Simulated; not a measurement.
# NiH2O2 (model structure) sheet: optical absorption

Aim: how much light one layer of NiH2O2 (model structure) absorbs, and at which energies. The cell was made here by substitution or stacking, whether or not such a phase is known.

Method: DFT, PBE, plane-wave PAW, default files, scalar-relativistic, independent-particle optical response without local fields.

### 1. Starting point

The cell holds 5 atoms: 1 Ni, 2 O and 2 H. Its edges and angles: a = 3.036 Å, b = 3.036 Å, c = 31.379 Å, α = 90.0°, β = 90.0°, γ = 59.8°. All Mg replaced by Ni in a single layer of MgH2O2. Vacuum lies along c. The height across the vacuum is the one that the program set for its solve, not the one typed.

### 2. Relaxation

The structure was built or cut out here, so it is relaxed before any spectrum is computed.

This step: DFT, PBE, plane-wave PAW, default files, scalar-relativistic, relaxation.

input.yaml reads:

```yaml
crystal:
  lattice:
    - [3.03551772, 0.0, 0.0]
    - [1.52781565, 2.62300345, 0.0]
    - [0.0, 0.0, 19.97103023]
  atoms:
    - { symbol: Ni, position: [0.32734111, 0.33081311, 0.5], spin: 1.0 }
    - { symbol: O, position: [0.0, 0.0, 0.55013869] }
    - { symbol: O, position: [0.65815421, 0.65815421, 0.44986131] }
    - { symbol: H, position: [0.91421383, 0.07616783, 0.5948791] }
    - { symbol: H, position: [0.58198638, 0.74394038, 0.4051209] }
  periodic: [true, true, false]
magnetization:
  spin_polarized: true
kpoints:
  mp_grid: { grid: [10, 10, 1] }
scf:
  occupations: { method: fermi_dirac, width: 0.05 }
hamiltonian:
  xc: pbe
  pseudopotentials: { kind: paw }
output:
  forces: true
  stress: true
relax:
  f_tol: 0.02
  max_steps: 50
  cell: {}
```

The run is started by

```bash
dft run input.yaml --threads 4 --pin off --max-ram 8192MiB --backend cpu --events-out ev --progress --plain --runs-dir out
```

Numbers of over 12 decimals in the logs are rounded to 6 here.

The log of the run:

```text
Warning: crystal.periodic: the lattice vector that does not repeat stood 0.000° off the slab's normal, 19.971 Å along it as the deck builds it. The run solves the slab on a vector along the normal, 31.379 Å long, with every atom where it was (on the deck's vector they left 16.18 Å outside them, and the widest stretch free of ions among them is 1.00 Å). A fractional position that the run reports is one of the run's ce [...]
crystal.periodic: the lattice vector that does not repeat stood 0.000° off the slab's normal, 19.971 Å along it as the deck builds it. The run solves the slab on a vector along the normal, 31.379 Å long, with every atom where it was (on the deck's vector they left 16.18 Å outside them, and the widest stretch free of ions among them is 1.00 Å). A fractional position that the run reports is one of the run's cell, which [...]
Engine: dft, x86_64-unknown-linux-gnu
Pseudopotentials: kind: paw
Pseudopotential: Ni, paw, valence charge 18, recommended cutoff 420 eV (normal), Ni.paw
Pseudopotential: O, paw, valence charge 6, recommended cutoff 420 eV (normal), O.paw
Pseudopotential: H, paw, valence charge 1, recommended cutoff 420 eV (normal), H.paw
Functional definition: PBE
  parameter kappa = 0.804
  parameter beta = 0.066725
  exchange = pbe_x(kappa = kappa, mu = beta*pi^2/3)
  correlation = pbe_c(beta = beta)
Crystal: 5 atoms, lattice volume = 249.848 Å³
Basis set: ecut = 420 eV, 4825 PW (Γ), exchange–correlation on 48×48×432 points (8 copies of the dense FFT grid, shifted against one another)
Bands: 22, of which v1, the nominal top of the filled ones, is band 16 counted from 1 (15 counted from 0)
Symmetry: 2 space group operations
Space group: C2 (ITA 5), of the structure as read, at distance tolerance 6.3e-5 Å
Magnetic group: BNS 5.13 (UNI 20), of the structure as read, at distance tolerance 6.3e-5 Å
k-points: 31 of 100 (time reversal used)
Non-local potential: Ni, projectors of the file, l = 0: 3, l = 1: 2, l = 2: 3, l = 3: 1
Non-local potential: O, projectors of the file, l = 0: 2, l = 1: 2, l = 2: 1
Non-local potential: H, projectors of the file, l = 0: 2, l = 1: 1
PAW form: soft (Blöchl's): semilocal exchange-correlation on the pseudo side does not see the compensation charge
PAW one-centre angular grid: Ni, 590 points (default); XC on 64 Gauss nodes
PAW one-centre angular grid: O, 110 points (default); XC on 64 Gauss nodes
PAW one-centre angular grid: H, 110 points (default); XC on 64 Gauss nodes
Initial density: superposition of atomic densities (neutral atoms: chi_scale 0, normalization atom)
Starting moments: Σ|m| = 1 μB on 1 of 5 sites
Initial wavefunctions: pseudopotential atomic-orbital guess
Functional: x = pbe(κ = 0.804, μ = 0.219515), c = pbe(β = 0.066725)
SCF iter   1: F=—  HF=-7006.802577 eV  |F-HF|=—  |Δ(HF+E_count)|=         —  Δρ=4.73e-2 (↑4.73e-2 ↓4.56e-2)  dr2=1.04e1  dr2_m=2.36e0  M=1.994 μB ∫|m|=2.014 μB  β_m=0.30  ethr=3.10e-3  ⟨swp⟩=13.3  Hψ=10108  notcnv=0
Mixer restart at iter 1: flushing history
preconditioner: auto → Resta (q_TF=auto, 1.937 Å⁻¹)  ε∞=1.6  [insulator: Δε(μ)=0.392 eV  Ē_g=14.298 eV  σ=0.050 eV  W_gap=0.95  n_scr=18 (ndim 8)  ℏωp=11.5 eV  f_vac=0.796  D(μ)=0.11/eV (n_scr^D=2)  ε∞_Penn≈1.6  vacuum switching on, ρ_ref=1.5e-2 e/Å³]
spin=Collinear: Resta preconditioning applied to the charge; magnetization (m = ρ↑ − ρ↓) channel mixes plain (no charge-response kernel on spin).
SCF iter   2: F=—  HF=-7004.570956 eV  |F-HF|=—  |Δ(HF+E_count)|=    2.23e0  Δρ=2.69e-2 (↑2.69e-2 ↓2.39e-2)  dr2=1.55e0  dr2_m=9.88e-1  M=2.000 μB ∫|m|=2.019 μB  β_m=0.41  ethr=3.10e-3  ⟨swp⟩=3.6  Hψ=3223  notcnv=0  defer=62
SCF iter   3: F=—  HF=-7005.043449 eV  |F-HF|=—  |Δ(HF+E_count)|=   4.72e-1  Δρ=1.38e-2 (↑8.20e-3 ↓1.38e-2)  dr2=1.73e-1  dr2_m=1.92e-1  M=2.000 μB ∫|m|=2.028 μB  β_m=0.52  ethr=3.10e-3  ⟨swp⟩=4.0  Hψ=3448  notcnv=0  defer=63
SCF iter   4: F=—  HF=-7005.215052 eV  |F-HF|=—  |Δ(HF+E_count)|=         —  Δρ=6.37e-3 (↑6.37e-3 ↓5.79e-3)  dr2=2.27e-1  dr2_m=8.62e-3  M=2.000 μB ∫|m|=2.038 μB  β_m=0.52  ethr=5.42e-4  ⟨swp⟩=3.5  Hψ=3094  notcnv=0  defer=65
SCF iter   5: F=—  HF=-7005.201833 eV  |F-HF|=—  |Δ(HF+E_count)|=   1.32e-2  Δρ=2.86e-3 (↑2.86e-3 ↓2.58e-3)  dr2=4.24e-2  dr2_m=1.36e-4  M=2.000 μB ∫|m|=2.048 μB  β_m=0.43  ethr=5.42e-4  ⟨swp⟩=3.1  Hψ=3288  notcnv=0  defer=61
SCF iter   6: F=—  HF=-7005.189578 eV  |F-HF|=—  |Δ(HF+E_count)|=   1.23e-2  Δρ=6.97e-4 (↑6.97e-4 ↓5.13e-4)  dr2=1.28e-3  dr2_m=1.98e-4  M=2.000 μB ∫|m|=2.047 μB  β_m=0.71  ethr=1.33e-4  ⟨swp⟩=3.0  Hψ=2676  notcnv=0  defer=57
SCF iter   7: F=—  HF=-7005.189501 eV  |F-HF|=—  |Δ(HF+E_count)|=   7.73e-5  Δρ=2.58e-4 (↑2.58e-4 ↓2.04e-4)  dr2=2.58e-4  dr2_m=1.64e-5  M=2.000 μB ∫|m|=2.050 μB  β_m=0.70  ethr=4.01e-6  ⟨swp⟩=2.7  Hψ=2692  notcnv=0  defer=61
SCF iter   8: F=—  HF=-7005.189443 eV  |F-HF|=—  |Δ(HF+E_count)|=   5.77e-5  Δρ=5.26e-5 (↑2.73e-5 ↓5.26e-5)  dr2=3.28e-6  dr2_m=3.23e-6  M=2.000 μB ∫|m|=2.050 μB  β_m=0.85  ethr=8.06e-7  ⟨swp⟩=2.4  Hψ=2430  notcnv=0  defer=59
SCF iter   9: F=—  HF=-7005.189447 eV  |F-HF|=—  |Δ(HF+E_count)|=   3.70e-6  Δρ=1.06e-5 (↑1.06e-5 ↓7.81e-6)  dr2=2.16e-7  dr2_m=1.26e-7  M=2.000 μB ∫|m|=2.051 μB  β_m=0.88  ethr=1.02e-8  ⟨swp⟩=3.0  Hψ=2509  notcnv=0  defer=59
SCF iter  10: F=—  HF=-7005.189447 eV  |F-HF|=—  |Δ(HF+E_count)|=   8.16e-8  Δρ=4.12e-6 (↑4.12e-6 ↓1.93e-6)  dr2=1.11e-7  dr2_m=8.82e-9  M=2.000 μB ∫|m|=2.051 μB  β_m=0.81  ethr=6.75e-10  ⟨swp⟩=3.3  Hψ=2789  notcnv=0  defer=59
SCF iter  11: F=-7005.189447 eV  HF=-7005.189447 eV  |F-HF|=3.64e-9  |Δ(HF+E_count)|=   2.09e-9  Δρ=1.72e-6 (↑4.42e-7 ↓1.72e-6)  dr2=5.71e-9  dr2_m=2.37e-9  M=2.000 μB ∫|m|=2.051 μB  ethr=3.13e-10  ⟨swp⟩=3.0  Hψ=5183  notcnv=0
SCF 1 converged in 11 iterations: F = -7005.189447 eV  dr2 = 5.71e-9
  greatest PAW one-centre occupation: 1.002 electrons in one spin orbital (limit 2), on the Ni atom at site 0 (counted from 0), in its partial waves of l = 1
relax step   1: F+E_penalty+E_count = -7005.18944706 eV  Δ(F+E_penalty+E_count) = +0.000e0 eV  max|allowed force component| = 2.299e0 eV/Å  Δτ_max = 0.0000 Å  P = +5.931 N/m  Ω = 249.848 Å³  fix = [c, alpha, beta]  reactions: c +0.000 N/m; alpha -0.000, beta -0.000 N/m/rad  (11 SCF iters, dr2 threshold 1.00e-7 eV, accepted)
Crystal: 5 atoms, lattice volume = 256.725 Å³
Basis set: ecut = 420 eV, 4985 PW (Γ), exchange–correlation on 48×48×432 points (8 copies of the dense FFT grid, shifted against one another)
Initial density: handed on by an earlier stage of this run
[...]
relax step   8: F+E_penalty+E_count = -7005.44733735 eV  Δ(F+E_penalty+E_count) = -2.422e-2 eV  max|allowed force component| = 3.502e-3 eV/Å  Δτ_max = 0.0000 Å  P = +0.474 N/m  Ω = 268.243 Å³  fix = [c, alpha, beta]  reactions: c +0.000 N/m; alpha -0.000, beta -0.000 N/m/rad  stress off target by 4.86e-1 N/m on what of the cell is left free  SCF on the basis re-selected at this cell (its energy is not comparable with the rows above)  (16 SCF iters)
relax step   9: F+E_penalty+E_count = -7005.44664591 eV  Δ(F+E_penalty+E_count) = +6.914e-4 eV  max|allowed force component| = 9.776e-3 eV/Å  Δτ_max = 0.0053 Å  P = +0.071 N/m  Ω = 270.543 Å³  energy of the carried Pulay correction = -1.979e-3 eV  fix = [c, alpha, beta]  reactions: c +0.000 N/m; alpha -0.000, beta -0.000 N/m/rad  (8 SCF iters, dr2 threshold 3.10e-7 eV, accepted)
relax step  10: F+E_penalty+E_count = -7005.44622147 eV  Δ(F+E_penalty+E_count) = +4.244e-4 eV  max|allowed force component| = 5.905e-4 eV/Å  Δτ_max = 0.0016 Å  P = -0.012 N/m  Ω = 271.065 Å³  energy of the carried Pulay correction = -2.443e-3 eV  fix = [c, alpha, beta]  reactions: c -0.000 N/m; alpha +0.000, beta +0.000 N/m/rad  (8 SCF iters, dr2 threshold 6.95e-9 eV, accepted)
iter 1 solved again at ethr=4.23e-7 eV; its pass at ethr=3.10e-3 eV (dr2=1.35e-4 eV) is discarded
SCF iter   1: F=—  HF=-7005.441848 eV  |F-HF|=—  |Δ(HF+E_count)|=         —  Δρ=1.27e-4 (↑7.20e-5 ↓1.27e-4)  dr2=2.45e-6  dr2_m=1.04e-5  M=2.000 μB ∫|m|=2.050 μB  β_m=0.65  ethr=4.23e-7  ⟨swp⟩=4.1  Hψ=11684  notcnv=0
preconditioner: auto → Resta (q_TF=auto, 1.911 Å⁻¹)  ε∞=2.1  [insulator: Δε(μ)=1.108 eV  Ē_g=10.528 eV  σ=0.050 eV  W_gap=1.00  n_scr=18 (ndim 8)  ℏωp=11.0 eV  f_vac=0.819  D(μ)=0.00/eV (n_scr^D=0)  ε∞_Penn≈2.1  vacuum switching on, ρ_ref=8.0e-3 e/Å³]
spin=Collinear: Resta preconditioning applied to the charge; magnetization (m = ρ↑ − ρ↓) channel mixes plain (no charge-response kernel on spin).
SCF iter   2: F=—  HF=-7005.447099 eV  |F-HF|=—  |Δ(HF+E_count)|=   5.25e-3  Δρ=4.49e-5 (↑2.61e-5 ↓4.49e-5)  dr2=7.38e-7  dr2_m=1.28e-6  M=2.000 μB ∫|m|=2.050 μB  β_m=0.61  ethr=7.65e-9  ⟨swp⟩=3.1  Hψ=3131  notcnv=0
SCF iter   3: F=—  HF=-7005.448575 eV  |F-HF|=—  |Δ(HF+E_count)|=   1.48e-3  Δρ=9.51e-6 (↑7.17e-6 ↓9.51e-6)  dr2=3.12e-7  dr2_m=2.87e-8  M=2.000 μB ∫|m|=2.050 μB  β_m=0.55  ethr=2.31e-9  ⟨swp⟩=3.2  Hψ=2931  notcnv=0  defer=2
SCF iter   4: F=—  HF=-7005.448672 eV  |F-HF|=—  |Δ(HF+E_count)|=   9.69e-5  Δρ=1.98e-6 (↑1.89e-6 ↓1.98e-6)  dr2=2.30e-8  dr2_m=1.53e-9  M=2.000 μB ∫|m|=2.050 μB  β_m=0.54  ethr=9.75e-10  ⟨swp⟩=3.1  Hψ=3029  notcnv=0  defer=2
SCF iter   5: F=—  HF=-7005.448677 eV  |F-HF|=—  |Δ(HF+E_count)|=   5.82e-6  Δρ=1.33e-6 (↑7.79e-7 ↓1.33e-6)  dr2=1.19e-8  dr2_m=9.32e-10  M=2.000 μB ∫|m|=2.050 μB  β_m=0.67  ethr=7.20e-11  ⟨swp⟩=2.5  Hψ=2378  notcnv=0  defer=2
SCF iter   6: F=—  HF=-7005.448678 eV  |F-HF|=—  |Δ(HF+E_count)|=   8.88e-7  Δρ=7.61e-7 (↑2.85e-7 ↓7.61e-7)  dr2=1.72e-9  dr2_m=3.07e-10  M=2.000 μB ∫|m|=2.050 μB  β_m=0.70  ethr=3.73e-11  ⟨swp⟩=2.3  Hψ=2031  notcnv=0  defer=2
SCF iter   7: F=—  HF=-7005.448697 eV  |F-HF|=—  |Δ(HF+E_count)|=   1.87e-5  Δρ=3.16e-7 (↑1.41e-7 ↓3.16e-7)  dr2=5.79e-10  dr2_m=7.00e-11  M=2.000 μB ∫|m|=2.050 μB  β_m=0.78  ethr=5.39e-12  ⟨swp⟩=3.4  Hψ=2798  notcnv=0  defer=2
SCF iter   8: F=—  HF=-7005.448697 eV  |F-HF|=—  |Δ(HF+E_count)|=   7.14e-8  Δρ=6.22e-8 (↑3.26e-8 ↓6.22e-8)  dr2=6.51e-12  dr2_m=4.66e-12  M=2.000 μB ∫|m|=2.050 μB  β_m=0.83  ethr=1.81e-12  ⟨swp⟩=2.4  Hψ=2283  notcnv=0  defer=2
iter 9 met the thresholds in force, and the SCF goes on: an eigenvalue changes by 0.09 meV, over its tolerance of 0.05 meV (output.eigenvalues, Limitations)
SCF iter   9: F=-7005.448697 eV  HF=-7005.448697 eV  |F-HF|=2.82e-11  |Δ(HF+E_count)|=   1.82e-9  Δρ=2.00e-8 (↑9.98e-9 ↓2.00e-8)  dr2=2.85e-12  dr2_m=2.82e-13  M=2.000 μB ∫|m|=2.050 μB  β_m=0.84  ethr=1.00e-12  ⟨swp⟩=5.5  Hψ=6400  notcnv=0
SCF iter  10: F=-7005.448697 eV  HF=-7005.448697 eV  |F-HF|=2.18e-11  |Δ(HF+E_count)|=  2.55e-11  Δρ=7.60e-9 (↑5.42e-9 ↓7.60e-9)  dr2=7.28e-13  dr2_m=3.81e-14  M=2.000 μB ∫|m|=2.050 μB  ethr=1.00e-12  ⟨swp⟩=4.4  Hψ=5459  notcnv=0
SCF 11 converged in 10 iterations: F = -7005.448697 eV  dr2 = 7.28e-13
relax step  11: F+E_penalty+E_count = -7005.44869705 eV  Δ(F+E_penalty+E_count) = -2.476e-3 eV  max|allowed force component| = 9.440e-4 eV/Å  Δτ_max = 0.0000 Å  P = +0.003 N/m  Ω = 271.065 Å³  fix = [c, alpha, beta]  reactions: c +0.000 N/m; alpha -0.000, beta -0.000 N/m/rad  stress off target by 3.93e-3 N/m on what of the cell is left free  SCF on the basis re-selected at this cell (its energy is not comparable with the rows above)  (10 SCF iters)
basis re-selected at this cell: Δ(F+E_penalty+E_count) = -2.476e-3 eV, ΔP = +0.015 N/m vs the last step (what re-selecting the basis moved, of the pressure what is left beyond the Pulay correction that the steps carried, after the strain that the cell walked since its last selection, with what the two solves' SCF thresholds leave and, on support functions, any second-order correction that the steps lacked; it is no m [...]
SCF converged after 10 iterations
an eigenvalue changed by more than its tolerance at an iteration that met the thresholds in force, so the SCF went on 1 time: the last check found none over its tolerance
Magnetization: 2.0000 μB (17.0000 up, 15.0000 down)
Absolute magnetization: 2.0490 μB (∫|ρ↑−ρ↓|, with the PAW one-centre terms)
Spin contamination: 0.0024 ħ² per cell (⟨S²⟩ above its minimum at these occupations)
Per-site moments (μB) at R_I (Å): [(1.597208, 0.857049), (0.071587, 0.399346), (0.071587, 0.399346), (0.00139784, 0.399346), (0.00139784, 0.399346)]
Free energy (F): -7005.448697 eV
Harris-Foulkes:  -7005.448697 eV  (|F-HF|=2.18e-11)
Internal energy: -7005.448697 eV  (E = F + TS)
E sigma→0 (E₀):  -7005.448697 eV
Entropy (-TS):   -0.000001 eV (-0.000 meV/atom)
Fermi energy:    -1.941086 eV
--- Per-component energies (eV) ---
  E_band       = -816.866123
  E_kinetic    = 653.002931
  E_local      = -78603.498299  (includes V_loc(G=0)·N_el)
  E_nonlocal   = 742.739388
  E_hartree    = 38654.461364
  E_xc         = -246.220569
  E_vxc        = -315.270575  (∫ρ·V_xc dr)
  E_paw        = -1950.626789  (= ΣΔE_a)
  E_vpaw       = -602.765138  (= ΣTr[D̂ρ^β])
  E_aug_tail   = 0.003044  (compensation charges beyond the density's cutoff)
  E_ewald      = 33744.690233
  E_smearing   = -0.000001  (= −TS)
  E_closure    = 0.000000  (closes the sum)
  Σ components = -7005.448697   (vs F -7005.448697, Δ=0.00e0)
--- Forces (eV/Å), atoms counted from 1 ---
  atom   1  Ni     0.00004268    -0.00007424    -0.00000000
  atom   2  O     -0.00009974     0.00000944     0.00019864
  atom   3  O      0.00004204     0.00009094    -0.00019864
  atom   4  H      0.00002925    -0.00000066    -0.00094401
  atom   5  H     -0.00001415    -0.00002561     0.00094401
  max |Σ_I F_I| component: 1.39e-7 eV/Å
--- 2D stress c σ (N/m, compression-positive) ---
        0.002747      -0.000678      -0.000000
       -0.000678       0.003536      -0.000000
       -0.000000      -0.000000       0.000000
  P = ½ c Tr σ = 0.0031 N/m
--- Relaxed structure (9 steps of the walk, 8 accepted, 2 SCFs on fresh bases) ---
  F+E_penalty+E_count = -7005.44869705 eV   max|allowed force component| = 9.440e-4 eV/Å   (the final SCF, on the basis selected at the relaxed cell)
  cell:  # Å, volume = 271.0648 Å³
    - [3.158298, -0.00599181, 0]
    - [1.584435, 2.732114, 0]
    - [0, 0, 31.379333]
  atoms:
    - { symbol: Ni, position: [0.296339, 0.361815, 0.318219] }
    - { symbol: O, position: [-0.036987, 0.028484, 0.349959] }
    - { symbol: O, position: [0.629670, 0.695141, 0.286480] }
    - { symbol: H, position: [0.962998, 0.028479, 0.380811] }
    - { symbol: H, position: [0.629676, 0.695156, 0.255628] }
```

The job ended after 27 s (4 threads of AMD EPYC 9R45, shared host; peak memory 0.81 GiB).

With the open boundary the program solves in a cell lengthened to 31.4 Å along the normal; volumes below are of that cell.

Step by step:

| step | energy less that of the first step (eV) | largest force component (eV/Å) | volume (Å³) |
| --- | --- | --- | --- |
| 1 | 0.0000 | 2.2987 | 249.85 |
| 2 | -0.1669 | 0.5069 | 256.72 |
| 3 | -0.2157 | 0.3623 | 265.94 |
| 4 | -0.2281 | 0.2465 | 269.80 |
| 5 | -0.2262 | 0.5344 | 269.45 |
| 6 | -0.2332 | 0.0456 | 268.62 |
| 7 | -0.2337 | 0.0053 | 268.24 |
| 8* | -0.2579 | 0.0035 | 268.24 |
| 9 | -0.2572 | 0.0098 | 270.54 |
| 10 | -0.2568 | 0.0006 | 271.06 |
| 11* | -0.2593 | 0.0009 | 271.06 |

Relaxation steps marked * repeat the geometry before them on a plane-wave basis chosen anew for their cell, so energy and pressure can jump there. Relaxation step 5 was tried and not accepted.

Forces are held to the 2 operations that the run works with; a distortion that breaks them can't arise in this run.

| cell as run | before | after | change |
| --- | --- | --- | --- |
| a (Å) | 3.036 | 3.158 | +4.0 % |
| b (Å) | 3.036 | 3.158 | +4.0 % |
| γ (°) | 59.78 | 60.00 | +0.4 % |

The atoms that moved most (Å, along periodic axes as changes of fractional coordinates times the final cell, across vacuum about the mean position):

| atom | dx | dy | dz | length |
| --- | --- | --- | --- | --- |
| H5 | 0.073 | -0.134 | -0.069 | 0.167 |
| H4 | 0.079 | -0.131 | 0.069 | 0.167 |
| O2 | -0.072 | 0.078 | -0.005 | 0.106 |
| O3 | -0.031 | 0.101 | 0.005 | 0.106 |
| Ni1 | -0.049 | 0.085 | 0.000 | 0.098 |

The relaxed structure:

```xyz
5
Lattice="3.1583 -0.0060 0.0000 1.5844 2.7321 0.0000 0.0000 0.0000 31.3793" Properties=species:S:1:pos:R:3
Ni    1.5092    0.9867    9.9855
O    -0.0717    0.0780   10.9815
O     3.0901    1.8954    8.9895
H     3.0866    0.0720   11.9496
H     3.0901    1.8955    8.0214
```

The relaxation ends with a largest force component of 9.4e-4 eV/Å.

(Continued in part 2 of 2.)

[Logs are printed without paths, hosts, clocks, repeated set-up lines and the standing remarks that a program may print on its own settings, such as how far it seeks lower states.]

[Hosts, paths, dates, database ids (printed as entryN), source tags and the programs' standing remarks are cut or masked in the printed files.]
